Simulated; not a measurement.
## A frame of glassy nearly rigid 75SiO2-25ZnO (mol %) from 1800 K (143 atoms): where an added charge goes

Aim: add and remove one electron in a frame of glassy nearly rigid 75SiO2-25ZnO (mol %) from 1800 K (143 atoms), with atoms held and relaxed, and read trapping energy and localisation.

Method: Kohn-Sham DFT, RPBE, PAW (set soft_1), plane waves.

### 1. The structure

The cell holds 143 atoms: 39 Si, 13 Zn and 91 O. Cell: a = 12.772 Å, b = 12.772 Å, c = 12.772 Å, α = 90.0°, β = 90.0°, γ = 90.0°. 143 atoms (39 Si, 13 Zn, 91 O) placed at random at 2.71 g/cm³, melted at 4000 K for 10 ps at fixed volume with the Morse and Coulomb pair potential with partial charges (Pedone, Malavasi, Menziani, Cormack and Segre, J. Phys. Chem. B 110, 11780 (2006)). Snapshot at the end of a hold of 10 ps at 1800 K and fixed volume.

What the set-up can't give: The starting topology of bonds comes from the classical model, and needn't be the one that DFT or experiment would give. Only the Γ point is sampled, in a cell whose shortest periodic width is 13 Å.

### 2. Single point at the start

The forces at the start show how far the geometry lies from a minimum of this functional.

The input, input.yaml:

```yaml
crystal:
  lattice:
    - [12.7717, 0.0, 0.0]
    - [0.0, 12.7717, 0.0]
    - [0.0, 0.0, 12.7717]
  atoms:
    - { symbol: Si, position: [0.2731, 0.99105, 0.86372] }
    - { symbol: Si, position: [0.86308, 0.31473, 0.05079] }
    - { symbol: Si, position: [0.38924, 0.07841, 0.08113] }
    - { symbol: Si, position: [0.53052, 0.41814, 0.02064] }
    - { symbol: Si, position: [0.79096, 0.07328, 0.98851] }
    - { symbol: Si, position: [0.1296, 0.75325, 0.29716] }
    - { symbol: Si, position: [0.33588, 0.24506, 0.24016] }
    - { symbol: Si, position: [0.0467, 0.55778, 0.16584] }
    - { symbol: Si, position: [0.60962, 0.113, 0.45576] }
    - { symbol: Si, position: [0.5416, 0.24449, 0.75952] }
    - { symbol: Si, position: [0.98825, 0.11139, 0.27476] }
    - { symbol: Si, position: [0.60262, 0.33269, 0.53833] }
    - { symbol: Si, position: [0.55482, 0.79992, 0.41977] }
    - { symbol: Si, position: [0.08566, 0.53134, 0.70678] }
    - { symbol: Si, position: [0.0006, 0.12508, 0.52987] }
    - { symbol: Si, position: [0.06943, 0.37475, 0.5064] }
    - { symbol: Si, position: [0.74936, 0.38915, 0.83776] }
    - { symbol: Si, position: [0.62525, 0.83788, 0.18801] }
    - { symbol: Si, position: [0.8112, 0.38778, 0.44745] }
    - { symbol: Si, position: [0.18298, 0.21533, 0.84859] }
    - { symbol: Si, position: [0.95397, 0.74276, 0.68722] }
    - { symbol: Si, position: [0.77381, 0.02679, 0.28738] }
    - { symbol: Si, position: [0.37383, 0.11485, 0.44655] }
    - { symbol: Si, position: [0.74, 0.30114, 0.25505] }
    - { symbol: Si, position: [0.05576, 0.84549, 0.88241] }
    - { symbol: Si, position: [0.88583, 0.82584, 0.29747] }
    - { symbol: Si, position: [0.35972, 0.37781, 0.85244] }
    - { symbol: Si, position: [0.7559, 0.60419, 0.70539] }
    - { symbol: Si, position: [0.11028, 0.34889, 0.27165] }
    - { symbol: Si, position: [0.31767, 0.59802, 0.73045] }
    - { symbol: Si, position: [0.49271, 0.42013, 0.23654] }
    - { symbol: Si, position: [0.4987, 0.98858, 0.78442] }
    [... 105 atom lines left out ...]
    - { symbol: O, position: [0.32638, 0.05151, 0.97014] }
    - { symbol: O, position: [0.0703, 0.27617, 0.79068] }
    - { symbol: O, position: [0.60055, 0.83467, 0.30495] }
    - { symbol: O, position: [0.55262, 0.92942, 0.67928] }
    - { symbol: O, position: [0.3518, 0.58426, 0.61487] }
    - { symbol: O, position: [0.63478, 0.0439, 0.55297] }
kpoints:
  mp_grid: { grid: [1, 1, 1] }
hamiltonian:
  xc: rpbe
  pseudopotentials: { kind: paw, paw: { folder: soft_1 } }
scf:
  occupations: { method: fermi_dirac, width: 0.155 }
output:
  forces: true
```

Started as:

```bash
$ dft run input.yaml --threads 8 --pin off --max-ram 15872MiB --backend cpu --events-out ev --progress --plain --runs-dir out
```

Numbers of over 12 decimals in the logs are rounded to 6 here.

Output:

```text
band count auto-derived: 585 (N_el = 858.0; filled up to band 429; 572 by the electrons, moments and atoms)
Engine: dft, aarch64-unknown-linux-gnu
Pseudopotentials: kind: paw
Pseudopotential: Si, paw, valence charge 4, recommended cutoff 420 eV (normal), soft_1/Si.paw
Pseudopotential: Zn, paw, valence charge 12, recommended cutoff 420 eV (normal), soft_1/Zn.paw
Pseudopotential: O, paw, valence charge 6, recommended cutoff 420 eV (normal), soft_1/O.paw
[... 5 lines on functional and potentials left out ...]
Crystal: 143 atoms, lattice volume = 2083.273 Å³
Basis set: ecut = 420 eV, 40651 PW (Γ), exchange–correlation on 180×180×180 points (8 copies of the dense FFT grid, shifted against one another)
Bands: 585, of which v1, the nominal top of the filled ones, is band 429 counted from 1 (428 counted from 0)
Symmetry: 1 space group operations
Space group: P1 (ITA 1), of the structure as read, at distance tolerance 1.3e-4 Å
k-points: 1
[... 10 lines on functional and potentials left out ...]
Initial density: superposition of atomic densities (chi_scale 0.1, normalization cell, long waves 73 % of neutral atoms (reshape's long-wave potential 1.73 eV rms, cloud 1.88 Å wide))
Initial wavefunctions: pseudopotential atomic-orbital guess
Functional: x = rpbe, c = pbe(β = 0.066725)
SCF iter   1: F=—  HF=-120088.862615 eV  |F-HF|=—  |Δ(HF+E_count)|=         —  Δρ=1.24e-1  dr2=2.79e2  ethr=3.10e-3  ⟨swp⟩=5.0  Hψ=2534  notcnv=0  defer=115
preconditioner: auto → Resta (q_TF=auto, 2.353 Å⁻¹)  ε∞=3.0  [insulator: Δε(μ)=2.998 eV  Ē_g=16.682 eV  σ=0.155 eV  W_gap=1.00  n_scr=460 (ndim 8)  ℏωp=23.8 eV  f_vac=0.120  D(μ)=0.00/eV (n_scr^D=0)  ε∞_Penn≈3.0]
SCF iter   2: F=—  HF=-120011.664614 eV  |F-HF|=—  |Δ(HF+E_count)|=    7.72e1  Δρ=4.05e-2  dr2=1.92e1  ethr=3.10e-3  ⟨swp⟩=4.0  Hψ=1475  notcnv=0  defer=138
SCF iter   3: F=—  HF=-120008.520028 eV  |F-HF|=—  |Δ(HF+E_count)|=    3.14e0  Δρ=2.03e-2  dr2=6.66e0  ethr=2.23e-3  ⟨swp⟩=3.0  Hψ=1028  notcnv=0  defer=123
SCF iter   4: F=—  HF=-120009.069985 eV  |F-HF|=—  |Δ(HF+E_count)|=   5.50e-1  Δρ=9.88e-3  dr2=1.19e0  ethr=7.76e-4  ⟨swp⟩=4.0  Hψ=808  notcnv=0  defer=123
SCF iter   5: F=—  HF=-120009.004204 eV  |F-HF|=—  |Δ(HF+E_count)|=   6.58e-2  Δρ=2.31e-3  dr2=1.08e-1  ethr=1.38e-4  ⟨swp⟩=2.0  Hψ=1014  notcnv=0  defer=123
SCF iter   6: F=—  HF=-120009.113482 eV  |F-HF|=—  |Δ(HF+E_count)|=   1.09e-1  Δρ=1.60e-3  dr2=4.38e-2  ethr=1.26e-5  ⟨swp⟩=2.0  Hψ=922  notcnv=0  defer=123
SCF iter   7: F=—  HF=-120009.111762 eV  |F-HF|=—  |Δ(HF+E_count)|=   1.72e-3  Δρ=4.57e-4  dr2=3.97e-3  ethr=5.10e-6  ⟨swp⟩=2.0  Hψ=879  notcnv=0  defer=123
SCF iter   8: F=—  HF=-120009.115886 eV  |F-HF|=—  |Δ(HF+E_count)|=   4.12e-3  Δρ=2.81e-4  dr2=1.27e-3  ethr=4.63e-7  ⟨swp⟩=2.0  Hψ=888  notcnv=0  defer=123
SCF iter   9: F=—  HF=-120009.115672 eV  |F-HF|=—  |Δ(HF+E_count)|=   2.13e-4  Δρ=1.05e-4  dr2=1.52e-4  ethr=1.48e-7  ⟨swp⟩=2.0  Hψ=888  notcnv=0  defer=123
SCF iter  10: F=—  HF=-120009.115710 eV  |F-HF|=—  |Δ(HF+E_count)|=   3.77e-5  Δρ=3.27e-5  dr2=1.68e-5  ethr=1.77e-8  ⟨swp⟩=2.0  Hψ=810  notcnv=0  defer=123
SCF iter  11: F=—  HF=-120009.115996 eV  |F-HF|=—  |Δ(HF+E_count)|=   2.86e-4  Δρ=2.16e-5  dr2=6.42e-6  ethr=1.96e-9  ⟨swp⟩=2.0  Hψ=1016  notcnv=0  defer=123
SCF iter  12: F=—  HF=-120009.115997 eV  |F-HF|=—  |Δ(HF+E_count)|=   5.21e-7  Δρ=5.70e-6  dr2=5.76e-7  ethr=7.48e-10  ⟨swp⟩=2.0  Hψ=836  notcnv=0  defer=123
SCF iter  13: F=—  HF=-120009.115997 eV  |F-HF|=—  |Δ(HF+E_count)|=   1.75e-7  Δρ=3.26e-6  dr2=1.74e-7  ethr=1.17e-11  ⟨swp⟩=5.0  Hψ=1912  notcnv=0
SCF iter  14: F=-120009.115997 eV  HF=-120009.115997 eV  |F-HF|=4.13e-8  |Δ(HF+E_count)|=   2.71e-9  Δρ=1.91e-6  dr2=4.61e-8  ethr=1.17e-11  ⟨swp⟩=4.0  Hψ=1762  notcnv=0
SCF 1 converged in 14 iterations: F = -120009.115997 eV  dr2 = 4.61e-8
  greatest PAW one-centre occupation: 0.992 electrons in one spin orbital (limit 2), on the Zn atom at site 41 (counted from 0), in its partial waves of l = 2
SCF converged after 14 iterations
Free energy (F): -120009.115997 eV
Harris-Foulkes:  -120009.115997 eV  (|F-HF|=4.13e-8)
Internal energy: -120009.069453 eV  (E = F + TS)
E sigma→0 (E₀):  -120009.092725 eV
Entropy (-TS):   -0.046544 eV (-0.325 meV/atom)
Fermi energy:    4.500797 eV
--- Per-component energies (eV) ---
  E_band       = -3603.947001
  E_kinetic    = 19238.382536
  E_local      = -83906.169533  (includes V_loc(G=0)·N_el)
  E_nonlocal   = 16266.239915
  E_hartree    = 32617.789577
  E_xc         = -9805.262901
  E_vxc        = -10882.097351  (∫ρ·V_xc dr)
  E_paw        = -59858.734713  (= ΣΔE_a)
  E_vpaw       = -9555.931933  (= ΣTr[D̂ρ^β])
  E_aug_tail   = 0.069295  (compensation charges beyond the density's cutoff)
  E_ewald      = -34557.584340
  E_core_change = -3.799288  (= ΣΔE_core)
  E_smearing   = -0.046544  (= −TS)
  E_closure    = 0.000000  (closes the sum)
  Σ components = -120009.115997   (vs F -120009.115997, Δ=0.00e0)
--- Forces (eV/Å), atoms counted from 1 ---
  atom   1  Si    -0.95652365     1.61699916     2.85913150
  atom   2  Si     1.43516812     0.26468138    -9.21918630
  atom   3  Si    -8.23641229    -4.65631967     1.25955725
  atom   4  Si    -1.53420474     1.26192248    -5.25066381
  atom   5  Si     1.28930305     6.47391993    -0.68884149
  atom   6  Si     2.70828027     1.98733683    -3.73389302
  atom   7  Si    -5.00555986     1.62385040     5.77491291
  atom   8  Si     2.95426485    -1.01510783     0.27152538
  atom   9  Si    -1.12510326     0.88853007    -0.18065475
  atom  10  Si     4.39310934     0.43963774    -0.14919357
  atom  11  Si     3.79193087     0.84560413    -2.75212539
  atom  12  Si     6.30475822    -0.58219344     2.38323181
  atom  13  Si    -3.16969876     1.52796314    -2.68968466
  atom  14  Si     0.12624247    -2.55893390    -4.55389437
[...]
atom 142  O      1.39303878    -0.68724083    -3.80747709
  atom 143  O      1.60088699     0.10638451     1.73878328
  max |Σ_I F_I| component: 5.92e-5 eV/Å
```

Elapsed: 30 s, on 8 threads of Arm Neoverse V1, shared host; peak memory 3.2 GiB; 3.8 min of CPU time.

The column dr2 measures how far the density is from self-consistency, as an energy; F and HF (Harris–Foulkes) agree once it is small.

The r.m.s. force at the start is 2.7 eV/Å.

### 3. Relaxation

With the cell held, the atoms are moved downhill towards a nearby minimum.

The input, input.yaml:

```yaml
crystal:
  lattice:
    - [12.7717, 0.0, 0.0]
    - [0.0, 12.7717, 0.0]
    - [0.0, 0.0, 12.7717]
  atoms:
    [... the 143 atom lines of step 2 ...]
kpoints:
  mp_grid: { grid: [1, 1, 1] }
hamiltonian:
  xc: rpbe
  pseudopotentials: { kind: paw, paw: { folder: soft_1 } }
scf:
  occupations: { method: fermi_dirac, width: 0.155 }
output:
  forces: true
relax:
  f_tol: 0.05
  max_steps: 120
```

Output:

```text
[...]
Crystal: 143 atoms, lattice volume = 2083.273 Å³
Basis set: ecut = 420 eV, 40651 PW (Γ), exchange–correlation on 180×180×180 points (8 copies of the dense FFT grid, shifted against one another)
Bands: 585, of which v1, the nominal top of the filled ones, is band 429 counted from 1 (428 counted from 0)
Symmetry: 1 space group operations
[...]
k-points: 1
[...]
SCF iter   1: F=—  HF=-120088.862615 eV  |F-HF|=—  |Δ(HF+E_count)|=         —  Δρ=1.24e-1  dr2=2.79e2  ethr=3.10e-3  ⟨swp⟩=5.0  Hψ=2534  notcnv=0  defer=115
[...]
SCF iter   9: F=—  HF=-120009.116003 eV  |F-HF|=—  |Δ(HF+E_count)|=   2.13e-4  Δρ=1.03e-4  dr2=1.49e-4  ethr=1.52e-7  ⟨swp⟩=2.0  Hψ=888  notcnv=0  defer=123
SCF iter  10: F=-120009.115988 eV  HF=-120009.115990 eV  |F-HF|=2.08e-6  |Δ(HF+E_count)|=   1.26e-5  Δρ=3.29e-5  dr2=1.68e-5  ethr=7.28e-9  ⟨swp⟩=2.0  Hψ=1821  notcnv=0
SCF 1 converged in 10 iterations: F = -120009.115988 eV  dr2 = 1.68e-5
[...]
relax step   1: F+E_penalty+E_count = -120009.11598834 eV  Δ(F+E_penalty+E_count) = +0.000e0 eV  max|allowed force component| = 9.220e0 eV/Å  Δτ_max = 0.0000 Å  (10 SCF iters, dr2 threshold 6.25e-5 eV, accepted)
[...]
relax step   2: F+E_penalty+E_count = -120032.40024434 eV  Δ(F+E_penalty+E_count) = -2.328e1 eV  max|allowed force component| = 5.711e0 eV/Å  Δτ_max = 0.1983 Å  (8 SCF iters, dr2 threshold 1.00e-4 eV, accepted)
[...]
relax step   3: F+E_penalty+E_count = -120047.08502699 eV  Δ(F+E_penalty+E_count) = -1.468e1 eV  max|allowed force component| = 1.750e0 eV/Å  Δτ_max = 0.1947 Å  (8 SCF iters, dr2 threshold 1.00e-4 eV, accepted)
relax step   4: F+E_penalty+E_count = -120050.36952725 eV  Δ(F+E_penalty+E_count) = -3.285e0 eV  max|allowed force component| = 9.805e-1 eV/Å  Δτ_max = 0.1951 Å  (8 SCF iters, dr2 threshold 1.00e-4 eV, accepted)
relax step   5: F+E_penalty+E_count = -120051.96587851 eV  Δ(F+E_penalty+E_count) = -1.596e0 eV  max|allowed force component| = 5.916e-1 eV/Å  Δτ_max = 0.1969 Å  (8 SCF iters, dr2 threshold 9.02e-5 eV, accepted)
relax step   6: F+E_penalty+E_count = -120052.81909562 eV  Δ(F+E_penalty+E_count) = -8.532e-1 eV  max|allowed force component| = 4.260e-1 eV/Å  Δτ_max = 0.1917 Å  (7 SCF iters, dr2 threshold 1.00e-4 eV, accepted)
relax step   7: F+E_penalty+E_count = -120053.31865872 eV  Δ(F+E_penalty+E_count) = -4.996e-1 eV  max|allowed force component| = 3.875e-1 eV/Å  Δτ_max = 0.1909 Å  (7 SCF iters, dr2 threshold 6.61e-5 eV, accepted)
relax step   8: F+E_penalty+E_count = -120053.72606855 eV  Δ(F+E_penalty+E_count) = -4.074e-1 eV  max|allowed force component| = 3.361e-1 eV/Å  Δτ_max = 0.2000 Å  (7 SCF iters, dr2 threshold 7.79e-5 eV, accepted)
relax step   9: F+E_penalty+E_count = -120053.98993330 eV  Δ(F+E_penalty+E_count) = -2.639e-1 eV  max|allowed force component| = 3.912e-1 eV/Å  Δτ_max = 0.1925 Å  (7 SCF iters, dr2 threshold 8.50e-5 eV, accepted)
relax step  10: F+E_penalty+E_count = -120054.16840686 eV  Δ(F+E_penalty+E_count) = -1.785e-1 eV  max|allowed force component| = 3.287e-1 eV/Å  Δτ_max = 0.2000 Å  (7 SCF iters, dr2 threshold 1.00e-4 eV, accepted)
relax step  11: F+E_penalty+E_count = -120054.38100977 eV  Δ(F+E_penalty+E_count) = -2.126e-1 eV  max|allowed force component| = 5.094e-1 eV/Å  Δτ_max = 0.1958 Å  (7 SCF iters, dr2 threshold 7.63e-5 eV, accepted)
relax step  12: F+E_penalty+E_count = -120054.54730188 eV  Δ(F+E_penalty+E_count) = -1.663e-1 eV  max|allowed force component| = 6.568e-1 eV/Å  Δτ_max = 0.1916 Å  (7 SCF iters, dr2 threshold 1.00e-4 eV, accepted)
relax step  13: F+E_penalty+E_count = -120054.71169702 eV  Δ(F+E_penalty+E_count) = -1.644e-1 eV  max|allowed force component| = 4.855e-1 eV/Å  Δτ_max = 0.2000 Å  (7 SCF iters, dr2 threshold 1.00e-4 eV, accepted)
relax step  14: F+E_penalty+E_count = -120054.84948310 eV  Δ(F+E_penalty+E_count) = -1.378e-1 eV  max|allowed force component| = 3.865e-1 eV/Å  Δτ_max = 0.1951 Å  (7 SCF iters, dr2 threshold 1.00e-4 eV, accepted)
relax step  15: F+E_penalty+E_count = -120054.98257272 eV  Δ(F+E_penalty+E_count) = -1.331e-1 eV  max|allowed force component| = 4.433e-1 eV/Å  Δτ_max = 0.2000 Å  (7 SCF iters, dr2 threshold 8.17e-5 eV, accepted)
relax step  16: F+E_penalty+E_count = -120055.02499748 eV  Δ(F+E_penalty+E_count) = -4.242e-2 eV  max|allowed force component| = 2.394e-1 eV/Å  Δτ_max = 0.1200 Å  (7 SCF iters, dr2 threshold 1.00e-4 eV, accepted)
relax step  17: F+E_penalty+E_count = -120055.10206864 eV  Δ(F+E_penalty+E_count) = -7.707e-2 eV  max|allowed force component| = 2.978e-1 eV/Å  Δτ_max = 0.2000 Å  (7 SCF iters, dr2 threshold 1.67e-5 eV, accepted)
relax step  18: F+E_penalty+E_count = -120055.19183840 eV  Δ(F+E_penalty+E_count) = -8.977e-2 eV  max|allowed force component| = 2.858e-1 eV/Å  Δτ_max = 0.1949 Å  (7 SCF iters, dr2 threshold 2.59e-5 eV, accepted)
relax step  19: F+E_penalty+E_count = -120055.29311697 eV  Δ(F+E_penalty+E_count) = -1.013e-1 eV  max|allowed force component| = 4.934e-1 eV/Å  Δτ_max = 0.1927 Å  (6 SCF iters, dr2 threshold 7.52e-5 eV, accepted)
relax step  20: F+E_penalty+E_count = -120055.37985602 eV  Δ(F+E_penalty+E_count) = -8.674e-2 eV  max|allowed force component| = 4.260e-1 eV/Å  Δτ_max = 0.1901 Å  (6 SCF iters, dr2 threshold 1.00e-4 eV, accepted)
relax step  21: F+E_penalty+E_count = -120055.45017214 eV  Δ(F+E_penalty+E_count) = -7.032e-2 eV  max|allowed force component| = 1.995e-1 eV/Å  Δτ_max = 0.2000 Å  (6 SCF iters, dr2 threshold 1.00e-4 eV, accepted)
relax step  22: F+E_penalty+E_count = -120055.46976093 eV  Δ(F+E_penalty+E_count) = -1.959e-2 eV  max|allowed force component| = 2.981e-1 eV/Å  Δτ_max = 0.1420 Å  (7 SCF iters, dr2 threshold 8.73e-6 eV, accepted)
relax step  23: F+E_penalty+E_count = -120055.46513058 eV  Δ(F+E_penalty+E_count) = +4.630e-3 eV  max|allowed force component| = 3.710e-1 eV/Å  Δτ_max = 0.2000 Å  (7 SCF iters, dr2 threshold 1.95e-5 eV, rejected (line search))
relax step  24: F+E_penalty+E_count = -120055.49410596 eV  Δ(F+E_penalty+E_count) = -2.435e-2 eV  max|allowed force component| = 1.180e-1 eV/Å  Δτ_max = 0.0669 Å  (10 SCF iters, accepted)
relax step  25: F+E_penalty+E_count = -120055.49446829 eV  Δ(F+E_penalty+E_count) = -3.623e-4 eV  max|allowed force component| = 2.469e-1 eV/Å  Δτ_max = 0.1000 Å  (10 SCF iters, accepted)
relax step  26: F+E_penalty+E_count = -120055.45323347 eV  Δ(F+E_penalty+E_count) = +4.123e-2 eV  max|allowed force component| = 1.845e-1 eV/Å  Δτ_max = 0.1500 Å  (8 SCF iters, dr2 threshold 9.56e-6 eV, rejected (line search))
[...]
relax step  27: F+E_penalty+E_count = -120055.50133021 eV  Δ(F+E_penalty+E_count) = -6.862e-3 eV  max|allowed force component| = 3.623e-2 eV/Å  Δτ_max = 0.0313 Å  (10 SCF iters, accepted)
SCF converged after 10 iterations
Free energy (F): -120055.501330 eV
[...]
Internal energy: -120055.500684 eV  (E = F + TS)
E sigma→0 (E₀):  -120055.501007 eV
Entropy (-TS):   -0.000646 eV (-0.005 meV/atom)
Fermi energy:    4.320187 eV
[...]
Σ components = -120055.501330   (vs F -120055.501330, Δ=0.00e0)
--- Forces (eV/Å), atoms counted from 1 ---
  atom   1  Si    -0.01751534     0.00551194     0.00136749
  atom   2  Si     0.00173870    -0.01363885    -0.00067851
  atom   3  Si     0.02070818    -0.01909800    -0.01026676
  atom   4  Si    -0.00309528    -0.00313284    -0.00749787
[...]
atom 143  O      0.00396408     0.00715970    -0.00428269
  max |Σ_I F_I| component: 1.01e-4 eV/Å
--- Relaxed structure (27 steps of the walk, 25 accepted, 0 SCFs on fresh bases) ---
  F+E_penalty+E_count = -120055.50133021 eV   max|allowed force component| = 3.623e-2 eV/Å
  atoms:
    - { symbol: Si, position: [0.261923, 1.015139, 0.873201] }
    - { symbol: Si, position: [0.841244, 0.339118, 0.018156] }
    - { symbol: Si, position: [0.375660, 0.068015, 0.098815] }
    - { symbol: Si, position: [0.497052, 0.416811, -0.00809796] }
[...]
- { symbol: O, position: [0.615022, 0.047485, 0.557991] }
```

Run time: 7.6 min. Hardware: 8 threads; peak memory 3.3 GiB; 59 min of CPU time.

The relaxation converged after 27 steps, 46.4 eV below its start, with a largest force component of 0.036 eV/Å.

(Part 1 of 4 ends here.)

[Logs are printed without paths, hosts, clocks, repeated set-up lines and the standing remarks that a program may print on its own settings, such as how far it seeks lower states.]

[Hosts, paths, dates, database ids (printed as entryN), source tags and the programs' standing remarks are cut or masked in the printed files.]
